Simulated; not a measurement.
# AlN (P6_3mc): C_N, q = +1

Aim: the structure, spin and electronic states of C_N in AlN (P6_3mc) with charge +1. The model is a cell of 72 host atoms with 1 N taken out and 1 C put in.

Main program and level: unnamed code; plane-wave PAW DFT, r2SCAN and PBEsol; relaxation and single points of a defect supercell at fixed charge in a uniform background.

### Step 1. Starting point

The cell holds 72 atoms: 36 Al, 35 N and 1 C. Its edges and angles: a = 9.320 Å, b = 9.320 Å, c = 9.956 Å, α = 90.0°, β = 90.0°, γ = 120.0°. It derives from AlN (space group P6_3mc). Nearest the centre at fractional (0.556, 0.444, 0.440): C35 at 0.00 Å, Al26 at 1.89 Å, Al58 at 1.89 Å, Al34 at 1.89 Å, Al33 at 1.90 Å, N28 at 3.07 Å, N32 at 3.07 Å, N60 at 3.07 Å. The cell carries charge +1.

Coordinates:

```xyz
72
Lattice="9.3196 0.0000 0.0000 -4.6598 8.0710 0.0000 0.0000 0.0000 9.9565" Properties=species:S:1:pos:R:3 pbc="T T T"
Al    1.5533    0.8968    2.4852
Al    0.0000    1.7936    4.9743
N     1.5533    0.8968    4.3848
N     0.0000    1.7936    1.8957
Al    1.5533    0.8968    7.4634
Al    0.0000    1.7936    9.9525
N     1.5533    0.8968    9.3631
N     0.0000    1.7936    6.8739
Al    0.0000    3.5871    2.4852
Al   -1.5533    4.4839    4.9743
N     0.0000    3.5871    4.3848
N    -1.5533    4.4839    1.8957
Al    0.0000    3.5871    7.4634
Al   -1.5533    4.4839    9.9525
N     0.0000    3.5871    9.3631
N    -1.5533    4.4839    6.8739
Al   -1.5533    6.2774    2.4852
Al   -3.1065    7.1742    4.9743
N    -1.5533    6.2774    4.3848
N    -3.1065    7.1742    1.8957
Al   -1.5533    6.2774    7.4634
Al   -3.1065    7.1742    9.9525
N    -1.5533    6.2774    9.3631
N    -3.1065    7.1742    6.8739
Al    4.6598    0.8968    2.4852
Al    3.1065    1.7936    4.9743
N     4.6598    0.8968    4.3848
N     3.1065    1.7936    1.8957
Al    4.6598    0.8968    7.4634
Al    3.1065    1.7936    9.9525
N     4.6598    0.8968    9.3631
N     3.1065    1.7936    6.8739
Al    3.1065    3.5871    2.4852
Al    1.5533    4.4839    4.9743
C     3.1065    3.5871    4.3848
N     1.5533    4.4839    1.8957
Al    3.1065    3.5871    7.4634
Al    1.5533    4.4839    9.9525
N     3.1065    3.5871    9.3631
N     1.5533    4.4839    6.8739
Al    1.5533    6.2774    2.4852
Al    0.0000    7.1742    4.9743
N     1.5533    6.2774    4.3848
N     0.0000    7.1742    1.8957
Al    1.5533    6.2774    7.4634
Al    0.0000    7.1742    9.9525
N     1.5533    6.2774    9.3631
N     0.0000    7.1742    6.8739
Al    7.7663    0.8968    2.4852
Al    6.2130    1.7936    4.9743
N     7.7663    0.8968    4.3848
N     6.2130    1.7936    1.8957
Al    7.7663    0.8968    7.4634
Al    6.2130    1.7936    9.9525
N     7.7663    0.8968    9.3631
N     6.2130    1.7936    6.8739
Al    6.2130    3.5871    2.4852
Al    4.6598    4.4839    4.9743
N     6.2130    3.5871    4.3848
N     4.6598    4.4839    1.8957
Al    6.2130    3.5871    7.4634
Al    4.6598    4.4839    9.9525
N     6.2130    3.5871    9.3631
N     4.6598    4.4839    6.8739
Al    4.6598    6.2774    2.4852
Al    3.1065    7.1742    4.9743
N     4.6598    6.2774    4.3848
N     3.1065    7.1742    1.8957
Al    4.6598    6.2774    7.4634
Al    3.1065    7.1742    9.9525
N     4.6598    6.2774    9.3631
N     3.1065    7.1742    6.8739
```

Known beforehand: the electronic dielectric constant, (4.49, 4.49, 4.72), and the static one, (8.15, 8.15, 9.65), computed on the host (DFPT, PBEsol, on the r2SCAN cell), and a cell off the functional's own equilibrium shifts the ionic part.

The cell's shortest repeat is 9.3 Å.

Spin is on, and the cell's moment is fixed at 2 μB.

### Step 2. Geometry, r2SCAN

Each atom starts 0.05 Å or so off its site in a random direction: a symmetric start keeps its symmetry, and would miss off-centre moves and Jahn–Teller distortions. Forces are taken at one point at (¼, ¼, ¼). The cell holds 1 electron fewer than the neutral one, with a uniform background that keeps it neutral on the whole. The moment is locked at 2 μB to get this spin state; other moments, where tried, are runs of their own.

qp1_M2.relax/input.yaml

```yaml
crystal:
  lattice:
    - [9.31956554, 9.0e-08, 0.0]
    - [-4.65978284, 8.07098046, 0.0]
    - [0.0, 0.0, 9.95647772]
  atoms:
    - { symbol: Al, position: [0.22222222, 0.11111111, 0.24960167] }
    - { symbol: Al, position: [0.11111111, 0.22222222, 0.49960167] }
    - { symbol: "N", position: [0.22222222, 0.11111111, 0.44039833] }
    - { symbol: "N", position: [0.11111111, 0.22222222, 0.19039833] }
    - { symbol: Al, position: [0.22222222, 0.11111111, 0.74960167] }
    - { symbol: Al, position: [0.11111111, 0.22222222, 0.99960167] }
    - { symbol: "N", position: [0.22222222, 0.11111111, 0.94039833] }
    - { symbol: "N", position: [0.11111111, 0.22222222, 0.69039833] }
    - { symbol: Al, position: [0.22222222, 0.44444444, 0.24960167] }
    - { symbol: Al, position: [0.11111111, 0.55555556, 0.49960167] }
    - { symbol: "N", position: [0.22222222, 0.44444444, 0.44039833] }
    - { symbol: "N", position: [0.11111111, 0.55555556, 0.19039833] }
    - { symbol: Al, position: [0.22222222, 0.44444444, 0.74960167] }
    - { symbol: Al, position: [0.11111111, 0.55555556, 0.99960167] }
    - { symbol: "N", position: [0.22222222, 0.44444444, 0.94039833] }
    - { symbol: "N", position: [0.11111111, 0.55555556, 0.69039833] }
    - { symbol: Al, position: [0.22222222, 0.77777778, 0.24960167] }
    - { symbol: Al, position: [0.11111111, 0.88888889, 0.49960167] }
    - { symbol: "N", position: [0.22222222, 0.77777778, 0.44039833] }
    - { symbol: "N", position: [0.11111111, 0.88888889, 0.19039833] }
    - { symbol: Al, position: [0.22222222, 0.77777778, 0.74960167] }
    - { symbol: Al, position: [0.11111111, 0.88888889, 0.99960167] }
    - { symbol: "N", position: [0.22222222, 0.77777778, 0.94039833] }
    - { symbol: "N", position: [0.11111111, 0.88888889, 0.69039833] }
    - { symbol: Al, position: [0.55555556, 0.11111111, 0.24960167] }
    - { symbol: Al, position: [0.44444444, 0.22222222, 0.49960167] }
    - { symbol: "N", position: [0.55555556, 0.11111111, 0.44039833] }
    - { symbol: "N", position: [0.44444444, 0.22222222, 0.19039833] }
    - { symbol: Al, position: [0.55555556, 0.11111111, 0.74960167] }
    - { symbol: Al, position: [0.44444444, 0.22222222, 0.99960167] }
    - { symbol: "N", position: [0.55555556, 0.11111111, 0.94039833] }
    - { symbol: "N", position: [0.44444444, 0.22222222, 0.69039833] }
    - { symbol: Al, position: [0.55555556, 0.44444444, 0.24960167] }
    - { symbol: Al, position: [0.44444444, 0.55555556, 0.49960167] }
    - { symbol: C, position: [0.55555556, 0.44444444, 0.44039833] }
    - { symbol: "N", position: [0.44444444, 0.55555556, 0.19039833] }
    - { symbol: Al, position: [0.55555556, 0.44444444, 0.74960167] }
    - { symbol: Al, position: [0.44444444, 0.55555556, 0.99960167] }
    - { symbol: "N", position: [0.55555556, 0.44444444, 0.94039833] }
    - { symbol: "N", position: [0.44444444, 0.55555556, 0.69039833] }
    - { symbol: Al, position: [0.55555556, 0.77777778, 0.24960167] }
    - { symbol: Al, position: [0.44444444, 0.88888889, 0.49960167] }
    - { symbol: "N", position: [0.55555556, 0.77777778, 0.44039833] }
    - { symbol: "N", position: [0.44444444, 0.88888889, 0.19039833] }
    - { symbol: Al, position: [0.55555556, 0.77777778, 0.74960167] }
    - { symbol: Al, position: [0.44444444, 0.88888889, 0.99960167] }
    - { symbol: "N", position: [0.55555556, 0.77777778, 0.94039833] }
    - { symbol: "N", position: [0.44444444, 0.88888889, 0.69039833] }
    - { symbol: Al, position: [0.88888889, 0.11111111, 0.24960167] }
    - { symbol: Al, position: [0.77777778, 0.22222222, 0.49960167] }
    - { symbol: "N", position: [0.88888889, 0.11111111, 0.44039833] }
    - { symbol: "N", position: [0.77777778, 0.22222222, 0.19039833] }
    - { symbol: Al, position: [0.88888889, 0.11111111, 0.74960167] }
    - { symbol: Al, position: [0.77777778, 0.22222222, 0.99960167] }
    - { symbol: "N", position: [0.88888889, 0.11111111, 0.94039833] }
    - { symbol: "N", position: [0.77777778, 0.22222222, 0.69039833] }
    - { symbol: Al, position: [0.88888889, 0.44444444, 0.24960167] }
    - { symbol: Al, position: [0.77777778, 0.55555556, 0.49960167] }
    - { symbol: "N", position: [0.88888889, 0.44444444, 0.44039833] }
    - { symbol: "N", position: [0.77777778, 0.55555556, 0.19039833] }
    - { symbol: Al, position: [0.88888889, 0.44444444, 0.74960167] }
    - { symbol: Al, position: [0.77777778, 0.55555556, 0.99960167] }
    - { symbol: "N", position: [0.88888889, 0.44444444, 0.94039833] }
    - { symbol: "N", position: [0.77777778, 0.55555556, 0.69039833] }
    - { symbol: Al, position: [0.88888889, 0.77777778, 0.24960167] }
    - { symbol: Al, position: [0.77777778, 0.88888889, 0.49960167] }
    - { symbol: "N", position: [0.88888889, 0.77777778, 0.44039833] }
    - { symbol: "N", position: [0.77777778, 0.88888889, 0.19039833] }
    - { symbol: Al, position: [0.88888889, 0.77777778, 0.74960167] }
    - { symbol: Al, position: [0.77777778, 0.88888889, 0.99960167] }
    - { symbol: "N", position: [0.88888889, 0.77777778, 0.94039833] }
    - { symbol: "N", position: [0.77777778, 0.88888889, 0.69039833] }
  host:
    repeats: [3, 3, 2]
    atoms:
      - { symbol: Al, position: [0.66666667, 0.33333333, 0.49920333] }
      - { symbol: Al, position: [0.33333333, 0.66666667, 0.99920333] }
      - { symbol: "N", position: [0.66666667, 0.33333333, 0.88079667] }
      - { symbol: "N", position: [0.33333333, 0.66666667, 0.38079667] }
total_charge: 1
basis:
  ecutwfc: 500
  xc_grid: 2
hamiltonian:
  xc: r2scan
  pseudopotentials: { kind: paw, paw: { folder: soft_1 } }
kpoints:
  mp_grid: { grid: [1, 1, 1], shift: [0.25, 0.25, 0.25] }
magnetization:
  spin_polarized: true
  initial_magnetization: 2
  spin_locking: { lock_magnetization: hard }
scf:
  occupations: { method: fixed }
  max_iter: 80
output:
  forces: true
  charged_corrections:
    epsilon: [4.49, 4.49, 4.72]
    static_epsilon: [8.15, 8.15, 9.65]
    defect_position: [0.555556, 0.444444, 0.440398]
relax:
  f_tol: 0.02
  max_steps: 80
  random_displacement: { amplitude: 0.05, seed: 5749 }
checkpoint:
  write: "../qp1_M2.relax.run"
  compress: false
  write_wavefunctions: true
  write_every: 100000
```

Run with:

```
$ dft run input.yaml --threads 4 --pin off --max-ram 7536MiB --backend cpu --events-out ev --progress --plain --runs-dir out
```

Numbers of over 12 decimals in the logs are rounded to 6 here.

What it wrote:

```text
[... repeated set-up lines and file paths are left out, and long positions are rounded to six places ...]
Warning: This run holds its total moment fixed (magnetization.spin_locking.lock_magnetization: hard) and mixes its density by anderson or broyden (scf.mixing.algorithm, typed or taken by auto). [...]
Engine: dft, x86_64-unknown-linux-gnu
Pseudopotentials: kind: paw
Pseudopotential: Al, paw, valence charge 3, recommended cutoff 500 eV (meta_gga), soft_1/Al.paw
Pseudopotential: N, paw, valence charge 5, recommended cutoff 500 eV (meta_gga), soft_1/N.paw
Pseudopotential: C, paw, valence charge 4, recommended cutoff 500 eV (meta_gga), soft_1/C.paw
Functional definition: r2SCAN
  parameter k0 = 0.174
  parameter k1 = 0.065
  parameter a1 = 4.9479
  exchange = r2scan_x(k0 = k0, k1 = k1, a1 = a1)
  correlation = r2scan_c
Crystal: 72 atoms, lattice volume = 748.907 Å³
Basis set: ecut = 500 eV, 18913 PW (Γ), exchange–correlation on 144×144×150 points (8 copies of the dense FFT grid, shifted against one another)
Bands: 216, of which v1, the nominal top of the filled ones, is band 143 counted from 1 (142 counted from 0)
Symmetry: 1 space group operations
k-points: 1
Non-local potential: Al, projectors of the file, l = 0: 2, l = 1: 2, l = 2: 1
Non-local potential: N, projectors of the file, l = 0: 2, l = 1: 2, l = 2: 1
Non-local potential: C, projectors of the file, l = 0: 2, l = 1: 2, l = 2: 1
PAW form: soft (Blöchl's): semilocal exchange-correlation on the pseudo side does not see the compensation charge
PAW frozen core: Al, regenerated for the run's functional (the file was generated under x = pbe(κ = 0.804, μ = 0.219515), c = pbe(β = 0.066725))
PAW frozen core: N, regenerated for the run's functional (the file was generated under x = pbe(κ = 0.804, μ = 0.219515), c = pbe(β = 0.066725))
PAW frozen core: C, regenerated for the run's functional (the file was generated under x = pbe(κ = 0.804, μ = 0.219515), c = pbe(β = 0.066725))
PAW one-centre angular grid: Al, 302 points (default); XC on 160 Gauss nodes
PAW one-centre angular grid: N, 302 points (default); XC on 160 Gauss nodes
PAW one-centre angular grid: C, 302 points (default); XC on 219 of its mesh's 2255 points in the sphere
Initial density: superposition of atomic densities (chi_scale 0.1, normalization cell, long waves kept (reshape's long-wave potential 0.22 eV rms))
Starting moments: Σ|m| = 2 μB on 72 of 72 sites
Initial wavefunctions: pseudopotential atomic-orbital guess
Functional: x = r2scan, c = r2scan; τ floored in thin density (d = 2e-4 eV/Å³)
SCF iter   1: F=—  HF=-33332.850285 eV  |F-HF|=—  |Δ(HF+E_count)|=         —  Δρ=6.96e-2 (↑6.96e-2 ↓6.72e-2)  dr2=1.81e2  dr2_τ=4.87e0  dr2_m=8.35e-2  M=2.000 μB ∫|m|=2.000 μB  β_m=1.20  ethr=3.10e-3  ⟨swp⟩=6.0  Hψ=1484  notcnv=0  defer=134
preconditioner: auto → Resta (q_TF=auto, 2.324 Å⁻¹)  ε∞=3.3  [insulator: Δε(μ)=0.037 eV  Ē_g=15.095 eV  n_scr=144 (ndim 8)  ℏωp=22.9 eV  f_vac=0.000  ε∞_Penn≈3.3]
spin=Collinear: Resta preconditioning applied to the charge; magnetization (m = ρ↑ − ρ↓) channel mixes plain (no charge-response kernel on spin).
SCF iter   2: F=—  HF=-33296.977836 eV  |F-HF|=—  |Δ(HF+E_count)|=    3.59e1  Δρ=3.71e-2 (↑3.56e-2 ↓3.71e-2)  dr2=4.71e1  dr2_τ=4.57e-1  dr2_m=3.92e-1  M=2.000 μB ∫|m|=2.384 μB  β_m=1.20  ethr=3.10e-3  ⟨swp⟩=3.0  Hψ=753  notcnv=0  defer=138  κ⁻¹=1.0e0(r=1)
SCF iter   3: F=—  HF=-33292.360006 eV  |F-HF|=—  |Δ(HF+E_count)|=    4.62e0  Δρ=1.89e-2 (↑1.89e-2 ↓1.85e-2)  dr2=8.02e0  dr2_τ=8.81e-2  dr2_m=8.00e-2  M=2.000 μB ∫|m|=2.337 μB  β_m=1.20  ethr=3.10e-3  ⟨swp⟩=2.5  Hψ=665  notcnv=0  defer=138  κ⁻¹=1.0e-1(r=2)
SCF iter   4: F=—  HF=-33293.131325 eV  |F-HF|=—  |Δ(HF+E_count)|=   7.71e-1  Δρ=1.26e-2 (↑1.24e-2 ↓1.26e-2)  dr2=2.39e0  dr2_τ=3.89e-2  dr2_m=2.25e-2  M=2.000 μB ∫|m|=2.227 μB  β_m=1.20  ethr=2.80e-3  ⟨swp⟩=3.0  Hψ=629  notcnv=0  defer=142  κ⁻¹=1.9e-2(r=3)
SCF iter   5: F=—  HF=-33293.350245 eV  |F-HF|=—  |Δ(HF+E_count)|=   2.19e-1  Δρ=7.44e-3 (↑7.22e-3 ↓7.44e-3)  dr2=9.14e-1  dr2_τ=1.26e-2  dr2_m=2.47e-3  M=2.000 μB ∫|m|=2.236 μB  β_m=1.20  ethr=8.34e-4  ⟨swp⟩=2.0  Hψ=517  notcnv=0  defer=142  κ⁻¹=3.2e-3(r=4)
SCF iter   6: F=—  HF=-33293.405808 eV  |F-HF|=—  |Δ(HF+E_count)|=   5.56e-2  Δρ=2.76e-3 (↑1.63e-3 ↓2.76e-3)  dr2=1.39e-1  dr2_τ=2.88e-3  dr2_m=1.34e-2  M=2.000 μB ∫|m|=2.257 μB  β_m=1.20  ethr=3.20e-4  ⟨swp⟩=2.0  Hψ=517  notcnv=0  defer=142  κ⁻¹=9.7e-4(r=5)
SCF iter   7: F=—  HF=-33293.417965 eV  |F-HF|=—  |Δ(HF+E_count)|=   1.22e-2  Δρ=1.46e-3 (↑8.26e-4 ↓1.46e-3)  dr2=5.15e-2  dr2_τ=6.61e-4  dr2_m=2.05e-3  M=2.000 μB ∫|m|=2.234 μB  β_m=1.20  ethr=4.87e-5  ⟨swp⟩=2.0  Hψ=590  notcnv=0  defer=142  κ⁻¹=1.4e-4(r=6)
SCF iter   8: F=—  HF=-33293.415513 eV  |F-HF|=—  |Δ(HF+E_count)|=   2.45e-3  Δρ=5.48e-4 (↑5.12e-4 ↓5.48e-4)  dr2=4.96e-3  dr2_τ=8.65e-5  dr2_m=8.65e-5  M=2.000 μB ∫|m|=2.221 μB  β_m=1.20  ethr=1.80e-5  ⟨swp⟩=2.5  Hψ=597  notcnv=0  defer=142  κ⁻¹=2.1e-5(r=7)
SCF iter   9: F=—  HF=-33293.415544 eV  |F-HF|=—  |Δ(HF+E_count)|=   3.12e-5  Δρ=3.09e-4 (↑2.90e-4 ↓3.09e-4)  dr2=1.50e-3  dr2_τ=2.40e-5  dr2_m=2.37e-5  M=2.000 μB ∫|m|=2.222 μB  β_m=1.20  ethr=1.74e-6  ⟨swp⟩=2.0  Hψ=517  notcnv=0  defer=142  κ⁻¹=6.7e-6(r=8)
[...]
relax step   7: F+E_penalty+E_count = -33295.60991955 eV  Δ(F+E_penalty+E_count) = -1.747e-4 eV  max|allowed force component| = 1.149e-2 eV/Å  Δτ_max = 0.0024 Å  (7 SCF iters, accepted)
NSCF: frozen V_eff on 1 k-points
the band table was solved once a step of the walk had ended and its energy, with any forces and stress, was formed, with the checks that follow a solve (2360 applications of the Hamiltonian). They found nothing against the state; [...]
iter 1 solved again at ethr=2.27e-11 eV; its pass at ethr=3.10e-3 eV (dr2=6.50e-8 eV) is discarded
SCF iter   1: F=—  HF=-33295.609920 eV  |F-HF|=—  |Δ(HF+E_count)|=         —  Δρ=2.23e-6 (↑1.59e-6 ↓2.23e-6)  dr2=6.50e-8  dr2_τ=3.91e-10  dr2_m=1.95e-9  M=2.000 μB ∫|m|=2.216 μB  β_m=1.20  ethr=2.27e-11  ⟨swp⟩=1.0  Hψ=1204  notcnv=0
SCF iter   2: F=-33295.609920 eV  HF=-33295.609920 eV  |F-HF|=7.44e-9  |Δ(HF+E_count)|=   1.66e-8  Δρ=1.85e-6 (↑1.36e-6 ↓1.85e-6)  dr2=4.47e-8  dr2_τ=2.40e-10  dr2_m=8.12e-10  M=2.000 μB ∫|m|=2.216 μB  ethr=2.27e-11  ⟨swp⟩=3.0  Hψ=938  notcnv=0
SCF 8 converged in 2 iterations: F = -33295.609920 eV  dr2 = 4.47e-8
NSCF: frozen V_eff on 1 k-points
the band table was solved once a step of the walk had ended and its energy, with any forces and stress, was formed, with the checks that follow a solve (1578 applications of the Hamiltonian). They found nothing against the state; [...]
SCF converged after 2 iterations
Stability not checked: this state was not tested for a lower state beside it, because the mixer in use, unlike msr1, does not test its closes by its own steps (another_mixer; see scf.mixing.algorithm and scf.lower_state_search)
Magnetization: 2.0000 μB (144.0000 up, 142.0000 down)
Absolute magnetization: 2.2198 μB (∫|ρ↑−ρ↓|, with the PAW one-centre terms)
Spin contamination: 0.0104 ħ² per cell (⟨S²⟩ above its minimum at these occupations)
Per-site moments (μB) at R_I (Å): [(-0.000163155, 0.775592), (-9.661629230331663e-5, 0.776547), (-0.0022567, 0.762009), [... 69 left out ...]
Free energy (F): -33295.609920 eV
Harris-Foulkes:  -33295.609920 eV  (|F-HF|=7.44e-9)
Internal energy: -33295.609920 eV  (E = F + TS)
E sigma→0 (E₀):  -33295.609920 eV
Fermi energy:    6.798563 (↑ 6.680677, ↓ 6.798563) eV
--- Per-component energies (eV) ---
  E_band       = 407.283632
  E_kinetic    = 5621.341890
  E_local      = -7493.342184  (includes V_loc(G=0)·N_el)
  E_nonlocal   = 1559.869549
  E_hartree    = 2788.536538
  E_xc         = -3444.475105
  E_vxc        = -4210.349164  (∫ρ·V_xc dr)
  E_paw        = -21750.086729  (= ΣΔE_a)
  E_vpaw       = -871.456705  (= ΣTr[D̂ρ^β])
  E_aug_tail   = 0.000455  (compensation charges beyond the density's cutoff)
  E_vtau       = 224.146644  (kinetic-family band-sum trace: ∫τ·v_τ [+ j·A + Jᵃ·Aᵃ] dr)
  E_ewald      = -10574.230900
  E_core_change = -3.223433  (= ΣΔE_core)
  E_smearing   = -0.000000  (= −TS)
  E_closure    = 0.000000  (closes the sum)
  E_deformation_potential = 17.258501  (in the stress; not in F)
  Σ components = -33295.609920   (vs F -33295.609920, Δ=0.00e0)
--- Forces (eV/Å), atoms counted from 1 ---
  atom   1  Al     0.00020154     0.00142980     0.00104694
  atom   2  Al     0.00303497    -0.00062073    -0.00137092
  [... 23 atoms left out ...]
  atom  26  Al     0.00356899     0.00732183    -0.00779901
  [... 1 atom left out ...]
  atom  28  N      0.00181320     0.00082147     0.00259554
  [... 3 atoms left out ...]
  atom  32  N     -0.00012262    -0.00062689     0.00541792
  atom  33  Al     0.00178099    -0.00088298    -0.00954002
  atom  34  Al     0.00937040     0.01133247     0.00216635
  atom  35  C     -0.00198819    -0.01131623     0.00208369
  [... 4 atoms left out ...]
  atom  40  N      0.00032983    -0.00155227     0.00038800
  [... 17 atoms left out ...]
  atom  58  Al    -0.00574403     0.00959739    -0.00177693
  [... 1 atom left out ...]
  atom  60  N     -0.00100610    -0.00140686     0.00605456
  [... 3 atoms left out ...]
  atom  64  N     -0.00067581    -0.00053413     0.00045343
  [... 8 atoms left out ...]
  max |Σ_I F_I| component: 6.74e-3 eV/Å
--- Charged-cell corrections in eV (Makov–Payne, q = +1.000 e, ε = [8.150, 8.150, 9.650]) ---
  F (periodic)     = -33295.609920  (uncorrected; the corrections below are reported, never added to it)
  E_corr1          = +0.262777  (monopole, q²α_M/2ε̄L, of the cell on which ε is isotropic)
  F Makov-Payne    = -33295.347142  (F + E_corr1; no measured alignment; for a localised charge, not one spread in a band: unchecked)
  no potential alignment in this run, which stands beside a crystal: run the host's input off dft write-host-input, and read the two finished runs by dft place-levels (neither reads a slab, a wire or a sheet, whose cell leaves a vacuum)
--- Band table (eV) ---
  k-point 0 ↑: bands = ["-8.7587", "-8.4452", "-8.4400", "-8.3129", [... 208 left out ...] "17.7556", "17.7697", "17.8402", "17.8717"]
  k-point 0 ↓: bands = ["-8.7264", "-8.4170", "-8.4058", "-8.2730", [... 208 left out ...] "17.7846", "17.8439", "17.8834", "17.9486"]
--- Relaxed structure (7 steps of the walk, 7 accepted, 0 SCFs on fresh bases) ---
  F+E_penalty+E_count = -33295.60991955 eV   max|allowed force component| = 1.149e-2 eV/Å
  atoms:
    - { symbol: Al, position: [0.220126, 0.109301, 0.248727] }
    - { symbol: Al, position: [0.108941, 0.220543, 0.499597] }
    [... 23 atoms left out ...]
    - { symbol: Al, position: [0.431791, 0.206543, 0.501557] }
    [... 1 atom left out ...]
    - { symbol: N, position: [0.443113, 0.219352, 0.188765] }
    [... 3 atoms left out ...]
    - { symbol: N, position: [0.443342, 0.220268, 0.690937] }
    - { symbol: Al, position: [0.556031, 0.442748, 0.233126] }
    - { symbol: Al, position: [0.436628, 0.562491, 0.503587] }
    - { symbol: C, position: [0.559631, 0.441212, 0.444443] }
    [... 4 atoms left out ...]
    - { symbol: N, position: [0.444804, 0.554782, 0.690873] }
    [... 17 atoms left out ...]
    - { symbol: Al, position: [0.793257, 0.567782, 0.502098] }
    [... 1 atom left out ...]
    - { symbol: N, position: [0.779763, 0.556134, 0.189056] }
    [... 3 atoms left out ...]
    - { symbol: N, position: [0.779837, 0.556529, 0.691502] }
    [... 8 atoms left out ...]
```

It took 2.5 min on 4 threads of AMD EPYC 7R13 (Zen 3), shared host; peak memory 2.7 GiB; 9.7 min of CPU time.

(Part 1 of 3 ends here.)

[Logs are printed without paths, hosts, clocks, repeated set-up lines and the standing remarks that a program may print on its own settings, such as how far it seeks lower states.]

[Hosts, paths, dates, database ids (printed as entryN), source tags and the programs' standing remarks are cut or masked in the printed files.]

[A defect's name tells the site on which it was built; relaxed atoms can leave that site.]

[For some hosts the program warned that the k-mesh of the response run may be too coarse for force constants and the static dielectric constant; such warnings are not shown here.]
